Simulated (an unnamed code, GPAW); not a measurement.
# Accuracy in the optics of WSeS (model structure)

Settings are changed, step by step, from a base run on WSeS (model structure). The structure is a model built here, which may or may not match a known phase. The cell is first relaxed with the unnamed code.

Main program and level: GPAW 26.7.0; DFT, PBE, plane-wave PAW (GPAW data sets), scalar-relativistic, RPA, optical limit.

Report form: the programs' logs are mostly left out.

## Step 1: The starting structure

The cell holds 3 atoms: 1 W, 1 Se and 1 S. Its edges and angles: a = 3.314 Å, b = 3.314 Å, c = 30.335 Å, α = 90.0°, β = 90.0°, γ = 120.0°. All Mo replaced by W in a single layer of MoSeS. Vacuum lies along c. The height across the vacuum is the one that the program set for its solve, not the one typed.

## Step 2: Relaxation

Spectra hang on bond lengths, so the cell is first brought to its minimum.

This step: DFT, PBE, plane-wave PAW, default files, scalar-relativistic, relaxation (unnamed code).

input.yaml

```yaml
crystal:
  lattice:
    - [3.3143003349, 2.9e-09, 0.0]
    - [-1.6571501699, 2.8702682843, 0.0]
    - [0.0, 0.0, 19.20653151]
  atoms:
    - { symbol: W, position: [0.0, 0.0, 0.50454978] }
    - { symbol: Se, position: [0.6666666667, 0.3333333333, 0.41493916] }
    - { symbol: S, position: [0.6666666667, 0.3333333333, 0.58506084] }
  periodic: [true, true, false]
kpoints:
  mp_grid: { grid: [8, 8, 1] }
scf:
  occupations: { method: fermi_dirac, width: 0.05 }
hamiltonian:
  xc: pbe
output:
  forces: true
  stress: true
relax:
  f_tol: 0.02
  max_steps: 50
  cell: {}
```

Started as:

```console
$ dft run input.yaml --threads 1 --pin off --max-ram 4096MiB --backend cpu --events-out ev --progress --plain --runs-dir out
```

It took 30 s on 1 thread of Arm Neoverse V2, shared host; peak memory 0.44 GiB.

With the open boundary the program solves in a cell lengthened to 30.3 Å along the normal; volumes below are of that cell.

The steps of the relaxation:

```
step  energy less that of the first step (eV)  largest force component (eV/Å)  volume (Å³)
   1                                   0.0000                          0.5396       288.57
   2                                  -0.0330                          0.6639       275.60
   3                                  -0.0471                          0.1229       276.87
   4                                  -0.0479                          0.0320       278.63
   5                                  -0.0481                          0.0093       277.99
  6*                                  -0.0478                          0.0093       277.99
```

Relaxation steps marked * repeat the geometry before them on a plane-wave basis chosen anew for their cell, so energy and pressure can jump there.

Forces are held to the 6 operations that the run works with; a distortion that breaks them can't arise in this run.

```
cell as run  before  after  change
      a (Å)   3.314  3.253  -1.9 %
      b (Å)   3.314  3.253  -1.9 %
```

The relaxed structure:

```xyz
3
Lattice="3.2530 0.0000 0.0000 -1.6265 2.8172 0.0000 0.0000 0.0000 30.3349" Properties=species:S:1:pos:R:3
W     0.0000    0.0000    9.6908
Se    1.6265    0.9391    7.9786
S     1.6265    0.9391   11.2278
```

The relaxation ends with a largest force component of 0.0093 eV/Å.

## Step 3: Ground state

The self-consistent density comes first; it also tells whether there is a gap, which decides the occupations and the need for a Drude term.

This step: DFT, PBE, plane-wave PAW (GPAW data sets), scalar-relativistic, ground state (GPAW 26.7.0).

The cell differs from the one that the last finished run ended in (c 30.335 → 19.207 Å).

gs.py

```python
from ase import Atoms
from ase.dft.bandgap import bandgap
from gpaw import GPAW, PW, FermiDirac

atoms = Atoms(['W', 'Se', 'S'],
              cell=[[3.252977318418, 0.000000002786, 0.000000000000],
                    [-1.626488661621, 2.817160994292, 0.000000000000],
                    [0.000000000000, 0.000000000000, 19.206531510000]],
              scaled_positions=[[0.000000000000, 1.000000000000, 0.504562786200],
                                [0.666666666667, 0.333333333333, 0.415414610200],
                                [0.666666666667, 0.333333333333, 0.584585389800]],
              pbc=[True, True, False])
atoms.calc = GPAW(mode=PW(500), xc='PBE', kpts={'size': (8, 8, 1), 'gamma': True},
                  occupations=FermiDirac(0.05), maxiter=150, txt='gs.txt')
print('energy (eV)', atoms.get_potential_energy())
print('Fermi level (eV)', atoms.calc.get_fermi_level())
print('valence electrons', atoms.calc.get_number_of_electrons())
print('gap (eV)', bandgap(atoms.calc, output=None)[0])
print('direct gap (eV)', bandgap(atoms.calc, direct=True, output=None)[0])
atoms.calc.write('gs.gpw')
```

Started as:

```console
$ OMP_NUM_THREADS=1 python gs.py
```

Read-outs, printed or worked out from the files:

* energy: -21.22 eV
* Fermi energy: -0.1073 eV
* gap on the k-mesh: 1.981 eV
* direct gap on the mesh: 2.076 eV
* electrons: 26

There is a gap, 1.98 eV on this mesh (points off the mesh can give less), so no carriers' term is needed.

## Step 4: Bands for the response

The response needs many more empty bands than the density does.

This step: DFT, PBE, plane-wave PAW (GPAW data sets), scalar-relativistic, bands at fixed density (GPAW 26.7.0).

nscf.py

```python
from ase.dft.bandgap import bandgap
from gpaw import GPAW, FermiDirac

calc = GPAW('gs.gpw').fixed_density(kpts={'size': (24, 24, 1), 'gamma': True}, nbands=52, convergence={'bands': 46},
                                    occupations=FermiDirac(0.001), txt='nscf.txt')
print('gap (eV)', bandgap(calc, output=None)[0])
print('direct gap (eV)', bandgap(calc, direct=True, output=None)[0])
print('top band over the Fermi level (eV)', min(calc.get_eigenvalues(kpt=k)[45] for k in range(len(calc.get_ibz_k_points()))) - calc.get_fermi_level())
calc.write('full.gpw', mode='all')
```

Started as:

```console
$ OMP_NUM_THREADS=1 python nscf.py
```

Numbers from this step:

| Quantity | Value |
| --- | --- |
| gap on the k-mesh | 1.691 eV |
| direct gap on the mesh | 1.691 eV |

## Step 5: Dielectric function, RPA

Local fields let the induced charge screen the field inside the cell, which as a rule lowers ε, most along directions where the density is uneven.

This step: DFT, PBE, plane-wave PAW (GPAW data sets), scalar-relativistic, RPA, optical limit (GPAW 26.7.0).

df.py

```python
from gpaw.response.df import DielectricFunction

df = DielectricFunction('full.gpw', frequencies={'type': 'nonlinear', 'domega0': 0.03, 'omega2': 8},
                        ecut=30,
                        eta=0.2,
                        nbands=46,
                        truncation='2D',
                        txt='df.txt')
for direction in ['x', 'z']:
    df.get_polarizability(xc='RPA', direction=direction, filename=f'df_{direction}.csv')
```

Started as:

```console
$ OMP_NUM_THREADS=1 python df.py
```

This step gave:

```
static polarisability along x : 6.085 Å
strongest absorbance peak     : 4.049 eV
peak absorbance               : 16.17 %
```

Values under the direct gap are tails of Lorentzian lines. Table of absorbance of the free sheet, E ∥ x by photon energy; read off at these points:

```
photon energy (eV)  absorbance of the free sheet, E ∥ x (%)
                 0                                        0
                 1                                    0.185
                 2                                     3.20
                 3                                     13.8
                 4                                     16.1
                 5                                     12.8
                 6                                     13.3
                 7                                     13.2
                 8                                     9.47
                 9                                     8.75
                10                                     9.60
                11                                     10.9
                12                                     9.19
                13                                     8.41
                14                                     6.77
                15                                     6.09
                16                                     5.50
                17                                     4.38
```

The most distinct maxima of the absorbance of the free sheet, E ∥ x lie at 4.07 and 10.95 eV, the highest at 4.07 eV. 

## Step 6: Scissors of 2 eV

The gap is opened by hand; the transitions move up and the static response falls.

Changes to df.py since step 5:

```diff
@@ -7,4 +7,5 @@
                         truncation='2D',
+                        eshift=2,
                         txt='df.txt')
-for direction in ['x', 'z']:
+for direction in ['x']:
     df.get_polarizability(xc='RPA', direction=direction, filename=f'df_{direction}.csv')
```

Started as:

```console
$ OMP_NUM_THREADS=1 python df.py
```

This step gave:

```
static polarisability along x : 4.088 Å
strongest absorbance peak     : 6.030 eV
peak absorbance               : 22.30 %
```

The runs together. Absorbance of the free sheet against photon energy; read off at these points:

```
photon energy (eV)  base run (%)  scissors of 2 eV (%)
              0.00             0                     0
              0.50        0.0357               0.00745
              1.00         0.185                0.0315
              1.50         0.841                0.0785
              2.00          3.20                 0.163
              2.50          7.88                 0.324
              3.00          13.8                 0.685
              3.50          14.5                  2.06
              4.00          16.1                  6.30
              4.07          16.2                  6.83
              4.50          14.8                  13.3
              5.00          12.8                  21.0
              5.50          13.6                  21.0
              6.00          13.3                  22.2
              6.50          14.0                  20.0
              7.00          13.2                  17.1
              7.50          9.44                  17.7
              8.00          9.47                  17.0
              8.50          8.82                  17.6
              9.00          8.75                  16.4
              9.50          9.41                  11.7
             10.00          9.60                  11.6
             10.50          10.2                  10.7
             11.00          10.9                  10.5
             11.50          9.94                  11.2
             12.00          9.19                  11.4
             12.50          8.60                  12.0
             13.00          8.41                  12.7
             13.50          7.24                  11.5
             14.00          6.77                  10.6
             14.50          6.92                  9.90
             15.00          6.09                  9.67
             15.50          5.75                  8.29
             16.00          5.50                  7.75
             16.50          4.85                  7.88
             17.00          4.38                  6.94
```

The static polarisability goes from 6.08 to 4.09 Å and the strongest peak goes from 4.05 to 6.03 eV.

## Step 7: Local-field cutoff, 100 eV

The size of the dielectric matrix is changed.

df.py

```python
from gpaw.response.df import DielectricFunction

df = DielectricFunction('full.gpw', frequencies={'type': 'nonlinear', 'domega0': 0.03, 'omega2': 8},
                        ecut=100,
                        eta=0.2,
                        nbands=46,
                        truncation='2D',
                        txt='df.txt')
for direction in ['z']:
    df.get_polarizability(xc='RPA', direction=direction, filename=f'df_{direction}.csv')
```

Started as:

```console
$ OMP_NUM_THREADS=1 python df.py
```

The runs together. Table of Im polarisability per area by photon energy; read off at these points:

```
photon energy (eV)  base run (Å)  local-field cutoff, 100 eV (Å)
                 0             0                               0
                 1        6.1e-4                          6.1e-4
                 2       0.00149                         0.00148
                 3       0.00593                         0.00579
                 4        0.0127                          0.0125
                 5        0.0208                          0.0206
                 6        0.0369                          0.0373
                 7        0.0492                          0.0484
                 8        0.0649                          0.0645
                 9        0.0819                          0.0807
                10        0.0882                          0.0891
                11        0.0897                          0.0895
                12         0.123                           0.126
                13         0.120                           0.122
                14         0.159                           0.169
                15         0.176                           0.184
                16         0.200                           0.207
                17         0.240                           0.253
```

## Step 8: Tetrahedron sum

Tetrahedron integration interpolates energies linearly between mesh points.

df.py

```python
from gpaw.response.df import DielectricFunction

df = DielectricFunction('full.gpw', frequencies={'type': 'nonlinear', 'domega0': 0.03, 'omega2': 8},
                        ecut=30,
                        eta=0.2,
                        nbands=46,
                        truncation='2D',
                        integrationmode='tetrahedron integration',
                        txt='df.txt')
for direction in ['x']:
    df.get_polarizability(xc='RPA', direction=direction, filename=f'df_{direction}.csv')
```

Started as:

```console
$ OMP_NUM_THREADS=1 python df.py
```

This step gave:

| Item | Value |
| --- | --- |
| static polarisability along x | 5.873 Å |
| strongest absorbance peak | 4.022 eV |
| peak absorbance | 16.17 % |

The tetrahedron sum gives smoother curves; where it departs from the point sum, at least one of the two isn't converged on this mesh.

The runs together. Absorbance of the free sheet against photon energy; read off at these points:

```
photon energy (eV)  base run (%)  tetrahedron sum (%)
              0.00             0                    0
              0.50        0.0357               0.0304
              1.00         0.185                0.148
              1.50         0.841                0.514
              2.00          3.20                 2.47
              2.50          7.88                 7.83
              3.00          13.8                 13.8
              3.50          14.5                 14.9
              4.00          16.1                 16.1
              4.07          16.2                 16.1
              4.50          14.8                 14.9
              5.00          12.8                 13.2
              5.50          13.6                 13.4
              6.00          13.3                 13.2
              6.50          14.0                 13.8
              7.00          13.2                 13.3
              7.50          9.44                 9.36
              8.00          9.47                 9.25
              8.50          8.82                 8.69
              9.00          8.75                 8.72
              9.50          9.41                 9.48
             10.00          9.60                 9.51
             10.50          10.2                 10.2
             11.00          10.9                 11.1
             11.50          9.94                10.00
             12.00          9.19                 9.41
             12.50          8.60                 8.89
             13.00          8.41                 8.53
             13.50          7.24                 7.33
             14.00          6.77                 6.61
             14.50          6.92                 6.80
             15.00          6.09                 6.06
             15.50          5.75                 5.76
             16.00          5.50                 5.50
             16.50          4.85                 4.89
             17.00          4.38                 4.27
```

The static polarisability goes from 6.08 to 5.87 Å and the strongest peak goes from 4.05 to 4.02 eV.

## Step 9: Fewer bands

Transitions reach only as high as the empty bands summed, and the bands left out also lower the static response.

Changes to df.py since step 8:

```diff
@@ -5,5 +5,4 @@
                         eta=0.2,
-                        nbands=46,
+                        nbands=24,
                         truncation='2D',
-                        integrationmode='tetrahedron integration',
                         txt='df.txt')
```

Started as:

```console
$ OMP_NUM_THREADS=1 python df.py
```

This step gave:

- static polarisability along x: 5.921 Å
- strongest absorbance peak: 4.049 eV
- peak absorbance: 16.18 %

The runs together. Absorbance of the free sheet against photon energy; read off at these points:

```
photon energy (eV)  base run (%)  fewer bands (%)
                 0             0                0
                 1         0.185            0.183
                 2          3.20             3.15
                 3          13.8             13.8
                 4          16.1             16.1
                 5          12.8             12.8
                 6          13.3                -
                 7          13.2                -
                 8          9.47                -
                 9          8.75                -
                10          9.60                -
                11          10.9                -
                12          9.19                -
                13          8.41                -
                14          6.77                -
                15          6.09                -
                16          5.50                -
                17          4.38                -
```

The static polarisability goes from 6.08 to 5.92 Å and the strongest peak stays at 4.05 eV.

## Step 10: Result

Missteps, static runs and runs along another axis are left out of this table.

The runs compared:

```
no.                       run  static polarisability along x (Å)
  1  dielectric function, RPA                              6.085
  2          scissors of 2 eV                              4.088
  3           tetrahedron sum                              5.873
  4               fewer bands                              5.921
```

## Step 11: Summary of results

* static polarisability along x: 6.08 Å
* strongest absorbance peak: 4.05 eV
* peak absorbance: 16.2 %

What this shows: The static polarisability moves most in “scissors of 2 eV” (-33 %), “tetrahedron sum” (-3 %) and “fewer bands” (-3 %). In the base run the highest peak of the absorbance is 16.2 % of normally incident light, at 4.05 eV (E ∥ x, up to 17 eV). Across the runs of step 10 the static polarisability along x runs from 4.09 Å (scissors of 2 eV) to 6.08 Å (dielectric function, RPA). Excitons and phonon-assisted transitions are missing; PBE gaps are as a rule too small, which pulls the onset down and the polarisability up. Spin-orbit coupling is left out although heavy atoms are present. The sum runs over mesh points, so small or evenly spaced maxima can still be ripples of the mesh. The curves end at 17 eV, about where the summed bands run out. GPAW gives the polarisability directly, with the Coulomb interaction cut off across the sheet. In this version of GPAW the matrix elements of the optical limit are incomplete, which can lower ε − 1 by up to a tenth where first-row anions or d states rule, and shift it by more in d metals.

[Machine, clock and banner lines and Python warnings are left out of the logs.]

[Logs are printed without paths, hosts, clocks, repeated set-up lines and the standing remarks that a program may print on its own settings, such as how far it seeks lower states.]

[Hosts, paths, dates, database ids (printed as entryN), source tags and the programs' standing remarks are cut or masked in the printed files.]
